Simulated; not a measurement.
# EuO: the Hubbard U worked by hand

Given the printed responses of EuO, obtain U by hand and check it against the program.

Calculated with an electronic-structure code; PBE, U by linear response; plane waves, U on orthogonalised atomic orbitals unless named otherwise, collinear spin, no spin–orbit coupling.

## (1) The structure

Symmetry: Fm-3m, No. 225, cubic system. The conventional cell has a = 5.144 Å, b = 5.144 Å, c = 5.144 Å, α = 90.00°, β = 90.00°, γ = 90.00°. Nearest to Eu lie 6 O at 2.57 Å. O has 6 Eu at 2.57 Å nearest. Farther neighbours and most contacts between anions are not listed.

Structure file:

```cif
data_structure
_symmetry_space_group_name_H-M 'P 1'
_symmetry_Int_Tables_number 1
_cell_length_a 3.6373
_cell_length_b 3.6373
_cell_length_c 3.6373
_cell_angle_alpha 60.000
_cell_angle_beta 60.000
_cell_angle_gamma 60.000
_cell_volume 34.03
loop_
_atom_site_label
_atom_site_type_symbol
_atom_site_fract_x
_atom_site_fract_y
_atom_site_fract_z
_atom_site_occupancy
Eu1 Eu 0.00000 0.00000 0.00000 1
O2 O 0.50000 0.50000 0.50000 1
```

## (2) The response run

File input.yaml:

```yaml
crystal:
  lattice:
    - [0.0, 2.57195, 2.57195]
    - [2.57195, 0.0, 2.57195]
    - [2.57195, 2.57195, 0.0]
  atoms:
    - { symbol: Eu, position: [0.0, 0.0, 0.0], spin: 7.4 }
    - { symbol: O, position: [0.5, 0.5, 0.5] }
magnetization:
  spin_polarized: true
kpoints:
  mp_grid: { grid: [6, 6, 6] }
hamiltonian:
  xc: pbe
  hubbard:
    sites: [{ species: Eu, l: f, u_eff: linear-response }]
    projectors: ortho-atomic
    lr: { qmesh: [2, 2, 2] }
scf:
  occupations: { method: fermi_dirac, width: 0.05 }
output:
  eigenvalues: true
```

The run is started by

```console
$ dft run input.yaml --threads 4 --pin off --max-ram 8192MiB --backend cpu --events-out ev --progress --plain --runs-dir out
```

Numbers of over 12 decimals in the logs are rounded to 6 here.

Log:

```text
Engine: dft, aarch64-unknown-linux-gnu
Pseudopotentials: kind: paw
Pseudopotential: Eu, paw, valence charge 17, recommended cutoff 420 eV (normal), Eu.paw
Pseudopotential: O, paw, valence charge 6, recommended cutoff 420 eV (normal), O.paw
Functional definition: PBE
  parameter kappa = 0.804
  parameter beta = 0.066725
  exchange = pbe_x(kappa = kappa, mu = beta*pi^2/3)
[...]
k-point 1 ↑: bands = [... 8 lower, 10.7768, 11.1076, 11.1076, 11.1916, 11.7613, 11.8886, 11.8886, 15.2395, ... 4 higher]
  k-point 2 ↑: bands = [... 8 lower, 10.8679, 10.9741, 10.9741, 11.1964, 11.2895, 11.3416, 11.3416, 16.2753, ... 4 higher]
  k-point 15 ↓: bands = [... 8 lower, 15.2690, 18.3786, 19.3725, 22.1772, 22.4972, 23.1495, 23.2465, 23.4375, ... 4 higher]
Occupation matrices written to <dir>
[key lines of the parts left out:]
SCF converged after 11 iterations
Magnetization: 7.0000 μB (15.0000 up, 8.0000 down)
Free energy (F): -9336.446574 eV
Fermi energy:    12.648384 eV
```

Wall time 12 s (4 threads of Arm Neoverse N1, shared host); peak memory 0.41 GiB.

The cell holds one Eu shell, so at each wavevector the bare response χ₀ and the screened one χ are single numbers (electrons per eV of shift):

| q (fractions) | weight | χ₀ | χ |
| --- | --- | --- | --- |
| 0 0 0 | 0.125 | -0.1766 | -0.08833 |
| 0 0 -0.5 | 0.5 | -0.8157 | -0.1096 |
| 0 -0.5 -0.5 | 0.375 | -0.8747 | -0.1057 |

## (3) U from the wavevectors

In the supercell that the mesh stands for, the matrices χ₀ and χ are diagonal in q. The on-site element of χ₀⁻¹ − χ⁻¹ is then the weighted mean of 1/χ₀(q) − 1/χ(q):

| q | 1/χ₀ | 1/χ | difference (eV) | × weight |
| --- | --- | --- | --- | --- |
| 0 0 0 | -5.663 | -11.321 | 5.659 | 0.707 |
| 0 0 -0.5 | -1.226 | -9.124 | 7.898 | 3.949 |
| 0 -0.5 -0.5 | -1.143 | -9.461 | 8.317 | 3.119 |

The sum is U = 7.78 eV.

## (4) Results

```yaml
u_by_hand: 7.78 eV
the_program_s_plain_matrix_element: 7.77 eV
the_u_that_it_reports: 8.08 eV
```

The hand sum gives 7.78 eV against the program's plain element of 7.77 eV; it reports 8.08 eV, after a correction for the finite mesh. The point q = 0 alone, where all images are shifted together, would give 5.66 eV. Inverting the averaged responses instead, 1/⟨χ₀⟩ − 1/⟨χ⟩ = 8.16 eV, leaves out how a shift on one site moves its neighbours. U belongs to the state on which the response was measured and to the projectors (ortho-atomic); the state printed in the log is the closing SCF at the computed U.

[Logs and program files are shortened in this print: banners, set-up blocks, solver, clock and traceback lines can be left out without a mark of their own.]

[Logs are printed without paths, hosts, clocks, repeated set-up lines and the standing remarks that a program may print on its own settings, such as how far it seeks lower states.]

[Hosts, paths, dates, database ids (printed as entryN), source tags and the programs' standing remarks are cut or masked in the printed files.]

[Where a cell is said to come from a database of computed structures, the database is the Materials Project.]
